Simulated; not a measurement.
# Cu2O (Cuprite): converging the G0W0 gap, part 2 of 2

Wanted: a G0W0 gap for Cu2O (Cuprite) that is converged in bands and cutoff, or an estimate of the limit.

G0W0 on LDA, plane waves, PAW. Known limits of the many-body steps: not at the basis limit; d shell near the gap, gap tends to lie low; coarse k mesh.

So far. Step 4 (612 empty bands, screening to 230 eV): Against the run with 4×4×4 mesh, 284 empty bands, screening to 138 eV, the gap moves by +0.002 eV.

The database entry behind the starting cell differs from later determinations by our own check (0.1 to 0.3 % short, probably kX units), so it need not match the best structure at ambient conditions.

In doubt: one-shot GW on d or f shells is unsure (steps 2, 3, 4, 5, 6), so the values of those runs are not to be relied on.

**5. Changing the frequency model: 4×4×4 mesh, 612 empty bands, screening to 230 eV, plasmon pole**

A plasmon pole stands in for the full frequency dependence of the screening; this run shows what that costs in accuracy.

Contents of input.yaml:

```yaml
crystal:
  lattice:
    - [4.26, 0.0, 0.0]
    - [0.0, 4.26, 0.0]
    - [0.0, 0.0, 4.26]
  atoms:
    - { symbol: Cu, position: [0.25, 0.25, 0.25] }
    - { symbol: Cu, position: [0.25, 0.75, 0.75] }
    - { symbol: Cu, position: [0.75, 0.75, 0.25] }
    - { symbol: Cu, position: [0.75, 0.25, 0.75] }
    - { symbol: O, position: [0.0, 0.0, 0.0] }
    - { symbol: O, position: [0.5, 0.5, 0.5] }
kpoints:
  mp_grid: { grid: [4, 4, 4] }
hamiltonian:
  xc: lda
scf:
  occupations: { method: fixed }
gw:
  n_empty_bands: 612
  ecut_chi: 230.0
  qp_bands: [v2, c2]
  qp_kpoints: band_edges
  screening: { model: godby_needs }
```

Command:

```bash
> dft run input.yaml --threads 3 --pin off --max-ram 92160MiB --backend cuda --events-out ev --progress --plain --runs-dir out --devices 1 --max-vram 13GiB  # rebuilt from the run's record
```

Numbers of over 12 decimals in the logs are rounded to 6 here.

What it wrote:

```text
GPUs: using 1 of 1 available (devices: 1).
[...]
GPU FFT provider: cuFFT
GPU libraries: cuBLAS 13.8.2, cuFFT 12.4.0, cuSOLVER 12.3.4
Crystal: 6 atoms, lattice volume = 77.309 Å³
Basis set: ecut = 420 eV, 1503 PW (Γ)
Bands: 53, of which v1, the nominal top of the filled ones, is band 44 counted from 1 (43 counted from 0)
Symmetry: 48 space group operations
[...]
k-points: 10 of 64
[...]
1    46     12.6618   -10.1361    -3.3834   -13.7890  0.8135    12.9316    12.9312  root
[...]
9    43      9.9741   -41.5416     7.1948   -34.3285  0.7405     9.9556     9.9556  root
     9    44      9.9741   -41.5416     7.1948   -34.3285  0.7405     9.9556     9.9556  root
     9    45     12.9559    -9.2536    -3.9536   -13.5911  0.8071    13.3404    13.3398  root
     9    46     12.9559    -9.2536    -3.9536   -13.5911  0.8071    13.3404    13.3398  root
[key lines of the parts left out:]
SCF converged after 8 iterations
Free energy (F): -27330.460432 eV
Fermi energy:    10.541235 eV
```

The job ended after 25 s (1 × NVIDIA H100 80GB HBM3 (shared by 6 runs) with 3 threads of AMD EPYC 7R13 (Zen 3), shared host; peak memory 2.7 GiB; 46 s of CPU time).

This step gave:

```yaml
bands_summed: 656
plasmon_pole_fit_frequency: 39.62 eV
rpa_eps_infinity_on_this_mesh_eigenvalues: 11.33, 11.33, 11.33
plane_waves_in_the_screening_matrix: 619
g0w0_gap_on_the_mesh: 1.293 eV
k_of_the_valence_top: 0, 0, 0
k_of_the_conduction_bottom: 0, 0, 0
starting_gap_on_the_mesh: 0.5375 eV
least_direct_g0w0_gap_on_the_computed_points: 1.293 eV
```

Against the run with 4×4×4 mesh, 612 empty bands, screening to 230 eV, the gap moves by −0.09 eV.

**6. Changing the files and raising the bands: 4×4×4 mesh, 907 empty bands, screening to 299 eV, hard PAW files**

Other atomic data (hard PAW) test the pseudisation: the cutoff goes from 420 to 930 eV, with the same valence electrons. Bands and screening cutoff change too, so the step is no clean test of the files.

Changes to input.yaml since step 5:

```diff
@@ -16,2 +16,3 @@
   xc: lda
+  pseudopotentials: { kind: paw, source: dft }
 scf:
@@ -19,6 +20,6 @@
 gw:
-  n_empty_bands: 612
-  ecut_chi: 230.0
+  n_empty_bands: 907
+  ecut_chi: 299.0
   qp_bands: [v2, c2]
   qp_kpoints: band_edges
-  screening: { model: godby_needs }
+  screening: { model: contour_deformation }
```

What it wrote:

```text
GPUs: using 1 of 1 available (devices: 1).
[...]
GPU FFT provider: cuFFT
GPU libraries: cuBLAS 13.8.2, cuFFT 12.4.0, cuSOLVER 12.3.4
Crystal: 6 atoms, lattice volume = 77.309 Å³
Basis set: ecut = 930 eV, 4945 PW (Γ)
Bands: 53, of which v1, the nominal top of the filled ones, is band 44 counted from 1 (43 counted from 0)
Symmetry: 48 space group operations
[...]
k-points: 10 of 64
[...]
1    46     12.8823   -10.1392    -3.3736   -13.7908  0.7557    13.1625    13.1602  root
[...]
9    43     10.1955   -41.5258     6.9797   -34.3174  0.6428     9.9642     9.9668  root
     9    44     10.1955   -41.5258     6.9797   -34.3174  0.6428     9.9642     9.9668  root
     9    45     13.1775    -9.2471    -4.0205   -13.5865  0.7464    13.4998    13.4964  root
     9    46     13.1775    -9.2471    -4.0205   -13.5865  0.7464    13.4998    13.4964  root
[key lines of the parts left out:]
SCF converged after 9 iterations
Free energy (F): -27330.310552 eV
Fermi energy:    10.764299 eV
```

The job ended after 80 s (1 × NVIDIA H100 80GB HBM3 (shared by 6 runs) with 3 threads; peak memory 3.8 GiB).

Numbers from this step:

| Item | Value |
| --- | --- |
| bands summed | 951 |
| RPA ε∞ on this mesh (eigenvalues) | 11.35, 11.35, 11.35 |
| plane waves in the screening matrix | 925 |
| G0W0 gap on the mesh | 1.402 eV |
| k of the valence top | 0, 0, 0 |
| k of the conduction bottom | 0, 0, 0 |
| starting gap on the mesh | 0.5400 eV |
| least direct G0W0 gap on the computed points | 1.402 eV |

Against the run with 4×4×4 mesh, 612 empty bands, screening to 230 eV, the gap moves by +0.019 eV.

**7. The runs together**

Times are wall times on 1 × NVIDIA H100 80GB HBM3 (shared by 6 runs) with 3 threads of AMD EPYC 7R13 (Zen 3), shared host, good to a factor of about two.

```tsv
mesh	files	frequency	bands summed	cutoff (eV)	start (eV)	G0W0 (eV)	time	host memory (GiB)
4×4×4	default PAW	contour deformation	144	69	0.538	1.425	15 s	1.1
4×4×4	default PAW	contour deformation	328	138	0.538	1.380	19 s	1.3
4×4×4	default PAW	contour deformation	656	230	0.538	1.383	40 s	2
4×4×4	default PAW	plasmon pole	656	230	0.538	1.293	25 s	2.7
4×4×4	hard PAW	contour deformation	951	299	0.540	1.402	80 s	3.8
```

The parts of the quasiparticle energy at the two band edges (eV; QP = start + Σx + Σc − Vxc):

```tsv
run	edge	start	Σx	Σc	Vxc	Z	QP
144 bands	valence top	10.54	-41.04	6.22	-34.72	0.66	10.45
144 bands	conduction bottom	11.08	-31.04	-1.59	-33.43	0.68	11.87
328 bands	valence top	10.54	-41.04	6.31	-34.72	0.66	10.53
328 bands	conduction bottom	11.08	-31.04	-1.55	-33.43	0.68	11.91
656 bands	valence top	10.54	-41.04	6.23	-34.72	0.66	10.46
656 bands	conduction bottom	11.08	-31.04	-1.62	-33.43	0.67	11.84
```

**8. Results**

```json
{
  "144 bands, 69 eV": "1.425 eV",
  "328 bands, 138 eV": "1.380 eV",
  "656 bands, 230 eV": "1.383 eV",
  "mesh and start": "4×4×4, LDA"
}
```

In words: From 144 to 656 bands the gap moves by −0.04 eV while the time grows 2.7-fold. Σc changes by +0.01 eV at the valence top and −0.03 eV at the conduction bottom, so the conduction edge carries most of the change. The gap turns back along the series, so no limit is drawn from it. The plasmon-pole model gives −0.09 eV against contour deformation, 11 % of the correction. With hard PAW files and 951 bands the gap is 1.40 eV. The 4×4×4 mesh is coarse for this cell (its supercell is 17 Å along the shortest edge). The RPA ε∞ on it, from the LDA start, is 11.33; such meshes misread the long-range screening, most where the gap is narrow. A d shell, filled or nearly so, lies near the gap. One-shot GW converges very slowly in bands there, not always from below, and on a semilocal start the gap tends to come out low; starts rich in exact exchange can overshoot instead.

[Paths, hosts, dates, memory and timing lines, banners, echoed tables and standing remarks are left out of the program output.]

[Logs are printed without paths, hosts, clocks, repeated set-up lines and the standing remarks that a program may print on its own settings, such as how far it seeks lower states.]

[Runs of the session that timed out or met a known fault of the program may be left out.]

[Cells called generated may have been cut or substituted from an entry of the Crystallography Open Database or the Materials Project.]

[Hosts, paths, dates, database ids (printed as entryN), source tags and the programs' standing remarks are cut or masked in the printed files.]
